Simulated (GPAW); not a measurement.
# TiSe2: optical spectrum from first principles

Aim: the dielectric function of TiSe2, and the optical constants that follow from it. The cell comes from an older database entry, whose edges can differ from later determinations, mostly by under a per cent.

Main program and level: GPAW 26.7.0; DFT, LDA, plane-wave PAW (GPAW data sets), scalar-relativistic, RPA, optical limit.

This is a report of a sequence of runs, with most program output left out.

## (1) The starting structure

Symmetry: P-3m1, No. 164, trigonal system. Conventional cell: a = 3.536 Å, b = 3.536 Å, c = 6.004 Å, α = 90.00°, β = 90.00°, γ = 120.00°. Nearest to Se lie 3 Ti at 2.55 Å. Nearest to Ti lie 6 Se at 2.55 Å. Farther neighbours and most contacts between anions are not listed.

## (2) Ground state

First the ground state: is it a metal or has it a gap?

This step: DFT, LDA, plane-wave PAW (GPAW data sets), scalar-relativistic, ground state (GPAW 26.7.0).

File gs.py:

```python
from ase import Atoms
from ase.dft.bandgap import bandgap
from gpaw import GPAW, PW, FermiDirac

atoms = Atoms(['Se', 'Se', 'Ti'],
              cell=[[3.536000000010, 0.000000000000, 0.000000000000],
                    [-1.768000000005, 3.062265827791, 0.000000000000],
                    [0.000000000000, 0.000000000000, 6.004000000000]],
              scaled_positions=[[0.666666666667, 0.333333333333, 0.744800000000],
                                [0.333333333333, 0.666666666667, 0.255200000000],
                                [0.000000000000, 0.000000000000, 0.000000000000]],
              pbc=[True, True, True])
atoms.calc = GPAW(mode=PW(450), xc='LDA', kpts={'size': (9, 9, 4), 'gamma': True},
                  occupations=FermiDirac(0.05), maxiter=150, txt='gs.txt')
print('energy (eV)', atoms.get_potential_energy())
print('Fermi level (eV)', atoms.calc.get_fermi_level())
print('valence electrons', atoms.calc.get_number_of_electrons())
print('gap (eV)', bandgap(atoms.calc, output=None)[0])
print('direct gap (eV)', bandgap(atoms.calc, direct=True, output=None)[0])
atoms.calc.write('gs.gpw')
```

On the command line:

```console
> OMP_NUM_THREADS=1 python gs.py
```

Wall time 23 s (1 thread of Arm Neoverse V1, shared host); peak memory 0.16 GiB.

This step gave:

```
energy       : -19.15 eV
Fermi energy : 6.015 eV
electrons    : 24
```

There are states at the Fermi level within the smearing, so the occupations stay smeared and the carriers get a Drude term.

## (3) Bands for the response

The response needs many more empty bands than the density does.

This step: DFT, LDA, plane-wave PAW (GPAW data sets), scalar-relativistic, bands at fixed density (GPAW 26.7.0).

File nscf.py:

```python
from ase.dft.bandgap import bandgap
from gpaw import GPAW, FermiDirac

calc = GPAW('gs.gpw').fixed_density(kpts={'size': (16, 16, 8), 'gamma': True}, nbands=50, convergence={'bands': 44},
                                    occupations=FermiDirac(0.05), txt='nscf.txt')
print('gap (eV)', bandgap(calc, output=None)[0])
print('direct gap (eV)', bandgap(calc, direct=True, output=None)[0])
print('top band over the Fermi level (eV)', min(calc.get_eigenvalues(kpt=k)[43] for k in range(len(calc.get_ibz_k_points()))) - calc.get_fermi_level())
calc.write('full.gpw', mode='all')
```

On the command line:

```console
> OMP_NUM_THREADS=1 python nscf.py
```

It took 5.7 min on 1 thread; peak memory 0.46 GiB.

## (4) Dielectric function, RPA

Local fields let the induced charge screen the field inside the cell, which as a rule lowers ε, most along directions where the density is uneven.

This step: DFT, LDA, plane-wave PAW (GPAW data sets), scalar-relativistic, RPA, optical limit (GPAW 26.7.0).

File df.py:

```python
from gpaw.response.df import DielectricFunction

df = DielectricFunction('full.gpw', frequencies={'type': 'nonlinear', 'domega0': 0.03, 'omega2': 8},
                        ecut=30,
                        eta=0.1,
                        nbands=44,
                        rate=0.05,
                        txt='df.txt')
for direction in ['x', 'z']:
    df.get_dielectric_function(xc='RPA', direction=direction, filename=f'df_{direction}.csv')
```

On the command line:

```console
> OMP_NUM_THREADS=1 python df.py
```

The job ended after 64 s (1 thread; peak memory 0.26 GiB).

Some rows of df_x.csv (energy; Re and Im without local fields; Re and Im with them):

```text
0.000000, 2557.359103, 0.000000, 2556.163118, 0.000000
0.555532, 11.742970, 17.288617, 10.852956, 17.090957
1.143969, 10.124917, 26.608991, 9.584077, 25.817571
1.768324, -2.163800, 13.470877, -2.269673, 13.212867
2.431988, 4.727789, 8.556192, 4.378757, 8.431406
3.138794, 4.945289, 9.338505, 4.424609, 9.068206
3.893091, 1.919833, 9.912846, 1.629169, 9.478998
4.699832, -1.776505, 7.523909, -1.784433, 7.392109
5.564682, -1.299088, 5.208470, -1.499271, 5.191372
6.494155, -0.535597, 2.175384, -0.871719, 2.100538
7.495775, 2.136621, 2.816505, 1.462373, 2.636912
8.578281, 1.158253, 5.242245, 0.642733, 4.350443
9.751884, -0.099688, 4.261105, -0.283898, 3.247255
11.028587, -1.065925, 3.512306, -0.464301, 2.516802
12.422601, -1.078493, 2.012499, -0.563975, 1.659047
13.950874, -1.085070, 1.767629, -0.251090, 1.610026
15.633783, -0.803319, 0.766300, -0.367474, 0.900555
17.496047, -0.324653, 0.409177, -0.205446, 0.697353
19.567954, 0.019417, 0.267055, 0.062697, 0.420330
```

The Im ε has structure finer than the step of the table below, so its rows give means over 1 eV, whole bins alone (the curve runs from 0.305 to 19.9 eV). Peaks (eV: height): E ∥ x 1.0: 29.0, 3.4: 10.2; E ∥ z 1.2: 6.32, 3.2: 5.83, 5.1: 5.79, 6.5: 4.53, 8.4: 7.84.

Sum at mesh points, not converged in k. The Im ε by photon energy; means over each step:

| photon energy (eV) | E ∥ x | E ∥ z |
| --- | --- | --- |
| 1 | 23.5 | 5.48 |
| 2 | 10.8 | 4.68 |
| 3 | 9.27 | 4.71 |
| 4 | 9.61 | 4.97 |
| 5 | 6.53 | 5.32 |
| 6 | 3.75 | 4.03 |
| 7 | 2.20 | 4.02 |
| 8 | 3.57 | 5.60 |
| 9 | 4.10 | 5.45 |
| 10 | 2.98 | 2.97 |
| 11 | 2.41 | 2.80 |
| 12 | 1.97 | 2.20 |
| 13 | 1.61 | 2.04 |
| 14 | 1.51 | 1.83 |
| 15 | 1.18 | 1.39 |
| 16 | 0.906 | 0.973 |
| 17 | 0.835 | 0.741 |
| 18 | 0.621 | 0.700 |
| 19 | 0.481 | 0.586 |

Values under 1 per cm are given as 1; sum at mesh points, not converged in k. Absorption coefficient against photon energy:

| photon energy (eV) | E ∥ x (1/cm) | E ∥ z (1/cm) |
| --- | --- | --- |
| 0.492 | 1.2e5 | 36316 |
| 1.010 | 3.0e5 | 86641 |
| 1.486 | 5.8e5 | 1.5e5 |
| 1.985 | 4.9e5 | 1.8e5 |
| 2.508 | 4.2e5 | 2.0e5 |
| 3.018 | 5.0e5 | 2.6e5 |
| 3.510 | 7.0e5 | 3.7e5 |
| 3.980 | 8.3e5 | 4.2e5 |
| 4.516 | 1.0e6 | 5.2e5 |
| 4.981 | 1.1e6 | 6.2e5 |
| 5.515 | 1.0e6 | 7.2e5 |
| 6.021 | 1.1e6 | 6.4e5 |
| 6.494 | 8.3e5 | 7.4e5 |
| 6.985 | 6.5e5 | 7.0e5 |
| 7.496 | 6.7e5 | 7.3e5 |
| 8.026 | 8.7e5 | 9.9e5 |
| 8.516 | 1.2e6 | 1.6e6 |
| 9.023 | 1.4e6 | 1.6e6 |
| 9.483 | 1.4e6 | 1.6e6 |
| 10.026 | 1.4e6 | 1.4e6 |
| 10.519 | 1.4e6 | 1.3e6 |
| 11.029 | 1.4e6 | 1.5e6 |
| 11.479 | 1.4e6 | 1.4e6 |
| 12.023 | 1.4e6 | 1.4e6 |
| 12.504 | 1.3e6 | 1.4e6 |
| 13.000 | 1.3e6 | 1.4e6 |
| 13.512 | 1.3e6 | 1.5e6 |
| 14.040 | 1.4e6 | 1.5e6 |
| 14.493 | 1.4e6 | 1.6e6 |
| 14.960 | 1.4e6 | 1.6e6 |
| 15.536 | 1.4e6 | 1.5e6 |
| 16.031 | 1.2e6 | 1.4e6 |
| 16.541 | 1.2e6 | 1.3e6 |
| 16.959 | 1.3e6 | 1.1e6 |
| 17.496 | 1.2e6 | 1.2e6 |
| 18.049 | 1.1e6 | 1.0e6 |
| 18.504 | 1.1e6 | 1.1e6 |
| 18.969 | 9.6e5 | 1.0e6 |
| 19.447 | 8.6e5 | 1.0e6 |

Sum at mesh points, not converged in k. The loss function −Im 1/ε at q → 0 by energy loss; read off at these points:

| energy loss (eV) | E ∥ x | E ∥ z |
| --- | --- | --- |
| 0.50 | 0.0560 | 0.0489 |
| 1.00 | 0.0264 | 0.0534 |
| 1.50 | 0.0417 | 0.0779 |
| 2.00 | 0.109 | 0.0866 |
| 2.50 | 0.0899 | 0.0855 |
| 3.00 | 0.0958 | 0.0731 |
| 3.50 | 0.0929 | 0.110 |
| 4.00 | 0.102 | 0.107 |
| 4.50 | 0.110 | 0.124 |
| 5.00 | 0.143 | 0.126 |
| 5.50 | 0.176 | 0.173 |
| 6.00 | 0.214 | 0.200 |
| 6.50 | 0.411 | 0.160 |
| 6.71 | 0.531 | 0.191 |
| 7.00 | 0.415 | 0.166 |
| 7.50 | 0.289 | 0.158 |
| 8.00 | 0.237 | 0.127 |
| 8.50 | 0.221 | 0.132 |
| 9.00 | 0.223 | 0.194 |
| 9.50 | 0.306 | 0.227 |
| 10.00 | 0.297 | 0.317 |
| 10.50 | 0.364 | 0.342 |
| 11.00 | 0.387 | 0.335 |
| 11.50 | 0.421 | 0.412 |
| 12.00 | 0.459 | 0.445 |
| 12.50 | 0.559 | 0.464 |
| 13.00 | 0.582 | 0.502 |
| 13.50 | 0.643 | 0.468 |
| 14.00 | 0.596 | 0.530 |
| 14.50 | 0.659 | 0.548 |
| 15.00 | 0.761 | 0.614 |
| 15.50 | 0.852 | 0.723 |
| 16.00 | 1.06 | 0.835 |
| 16.50 | 1.07 | 1.06 |
| 17.00 | 1.12 | 1.38 |
| 17.50 | 1.32 | 1.26 |
| 18.00 | 1.62 | 1.54 |
| 18.50 | 1.75 | 1.51 |
| 19.00 | 2.08 | 1.74 |
| 19.50 | 2.32 | 1.76 |

The reflectivity at normal incidence has structure finer than the step of the table below, so its rows give means over 0.5 eV, whole bins alone (the curve runs from 0.305 to 19.9 eV). Peaks (eV: height): E ∥ x 1.49: 60.5, 4.61: 44.0, 9.28: 33.1, 15.54: 29.4; E ∥ z 1.18: 30.0, 3.18: 27.0, 8.77: 39.3, 9.48: 38.4, 10.95: 29.6, 14.87: 33.0, 16.44: 31.7.

Sum at mesh points, not converged in k. Table of reflectivity at normal incidence by photon energy; means over each step:

| photon energy (eV) | E ∥ x (%) | E ∥ z (%) |
| --- | --- | --- |
| 1.0 | 52.4 | 28.9 |
| 1.5 | 56.6 | 27.4 |
| 2.0 | 41.9 | 23.8 |
| 2.5 | 33.9 | 22.7 |
| 3.0 | 34.3 | 25.1 |
| 3.5 | 38.0 | 24.2 |
| 4.0 | 39.3 | 23.9 |
| 4.5 | 42.9 | 24.4 |
| 5.0 | 41.8 | 25.4 |
| 5.5 | 39.6 | 24.1 |
| 6.0 | 41.4 | 19.6 |
| 6.5 | 30.2 | 20.5 |
| 7.0 | 15.2 | 20.2 |
| 7.5 | 15.0 | 19.9 |
| 8.0 | 19.4 | 24.9 |
| 8.5 | 24.8 | 35.1 |
| 9.0 | 29.2 | 36.4 |
| 9.5 | 30.1 | 36.2 |
| 10.0 | 30.1 | 30.9 |
| 10.5 | 28.8 | 24.6 |
| 11.0 | 26.8 | 28.5 |
| 11.5 | 28.2 | 27.3 |
| 12.0 | 28.9 | 25.6 |
| 12.5 | 27.1 | 24.2 |
| 13.0 | 24.8 | 22.1 |
| 13.5 | 24.2 | 25.5 |
| 14.0 | 23.8 | 26.6 |
| 14.5 | 27.9 | 27.9 |
| 15.0 | 26.4 | 31.5 |
| 15.5 | 28.5 | 30.4 |
| 16.0 | 23.4 | 29.8 |
| 16.5 | 22.5 | 30.0 |
| 17.0 | 23.4 | 22.0 |
| 17.5 | 25.3 | 21.6 |
| 18.0 | 23.2 | 19.8 |
| 18.5 | 22.4 | 20.8 |
| 19.0 | 21.0 | 18.4 |
| 19.5 | 18.6 | 18.7 |

Sum at mesh points, not converged in k. The Im ε, E ∥ x by photon energy; read off at these points:

| photon energy (eV) | without local fields | with local fields |
| --- | --- | --- |
| 0.50 | 15.8 | 15.7 |
| 1.00 | 29.3 | 28.5 |
| 1.38 | 29.6 | 28.8 |
| 1.50 | 23.3 | 22.9 |
| 2.00 | 8.76 | 8.65 |
| 2.50 | 8.95 | 8.81 |
| 3.00 | 8.65 | 8.47 |
| 3.38 | 10.7 | 10.2 |
| 3.50 | 10.5 | 10.1 |
| 4.00 | 10.2 | 9.66 |
| 4.50 | 9.14 | 8.88 |
| 5.00 | 6.48 | 6.40 |
| 5.50 | 5.30 | 5.27 |
| 6.00 | 3.71 | 3.66 |
| 6.50 | 2.16 | 2.09 |
| 7.00 | 2.27 | 2.21 |
| 7.50 | 2.82 | 2.64 |
| 8.00 | 4.02 | 3.49 |
| 8.50 | 5.22 | 4.36 |
| 9.00 | 5.50 | 4.47 |
| 9.50 | 3.87 | 3.10 |
| 10.00 | 4.14 | 3.18 |
| 10.50 | 3.63 | 2.58 |
| 11.00 | 3.53 | 2.51 |
| 11.50 | 2.90 | 2.23 |
| 12.00 | 2.37 | 1.98 |
| 12.50 | 2.02 | 1.64 |
| 13.00 | 1.98 | 1.64 |
| 13.50 | 1.74 | 1.48 |
| 14.00 | 1.72 | 1.62 |
| 14.50 | 1.21 | 1.31 |
| 15.00 | 1.07 | 1.20 |
| 15.50 | 0.821 | 0.985 |
| 16.00 | 0.690 | 0.905 |
| 16.50 | 0.568 | 0.898 |
| 17.00 | 0.492 | 0.847 |
| 17.50 | 0.409 | 0.697 |
| 18.00 | 0.386 | 0.599 |
| 18.50 | 0.339 | 0.560 |
| 19.00 | 0.293 | 0.480 |
| 19.50 | 0.268 | 0.425 |

Optical constants at common wavelengths, from n + ik = √ε:

| wavelength (nm) | n x | k x | R (%) x | 1/α x | n z | k z | R (%) z | 1/α z |
| --- | --- | --- | --- | --- | --- | --- | --- | --- |
| 1550 | 4.58 | 1.996 | 47.9 | 62 nm | 3.02 | 0.914 | 28.9 | 135 nm |
| 1064 | 4.31 | 2.989 | 53.6 | 28 nm | 3.07 | 0.967 | 29.9 | 88 nm |
| 800 | 2.69 | 3.545 | 58.9 | 18 nm | 2.71 | 0.940 | 26.0 | 68 nm |
| 633 | 1.96 | 2.539 | 48.4 | 20 nm | 2.52 | 0.887 | 23.5 | 57 nm |
| 450 | 2.52 | 1.792 | 35.4 | 20 nm | 2.60 | 0.813 | 23.6 | 44 nm |
| 405 | 2.64 | 1.647 | 33.8 | 20 nm | 2.71 | 0.906 | 25.7 | 36 nm |
| 248 | 1.54 | 2.074 | 42.7 | 9.5 nm | 2.27 | 1.245 | 25.8 | 16 nm |

A polished face would reflect 28 % of daylight and look faintly pink-red (CIE x = 0.324, y = 0.320 under D65).

## (5) Summary of results

At this level (LDA, RPA) TiSe2 is a metal. The mesh is too coarse to trust the carriers' weight, the reflectivity or the colour to better than tens of per cent. A polished face would reflect 28 % of daylight and look faintly pink-red (CIE x = 0.324, y = 0.320 under D65). The carriers' damping of 0.05 eV is typed, not computed; it shapes the response at the lowest energies. The run has no spin polarisation; magnetic order or correlation, untested here, could change the spectrum. In this version of GPAW the matrix elements of the optical limit are incomplete, which can lower ε − 1 by up to a tenth where first-row anions or d states rule, and shift it by more in d metals. GPAW's carrier term has the form −ωp²/(ω + i·rate)², which damps like twice the rate and fails at low energy, so the curves leave the lowest energies out. The sum runs over mesh points 0.13 Å⁻¹ apart with no interpolation, so peaks are partly noise of the mesh, and the Drude plasma energy, a sum over the Fermi surface, isn't converged.

[Machine, clock and banner lines and Python warnings are left out of the logs.]

[Logs are printed without paths, hosts, clocks, repeated set-up lines and the standing remarks that a program may print on its own settings, such as how far it seeks lower states.]

[Hosts, paths, dates, database ids (printed as entryN), source tags and the programs' standing remarks are cut or masked in the printed files.]
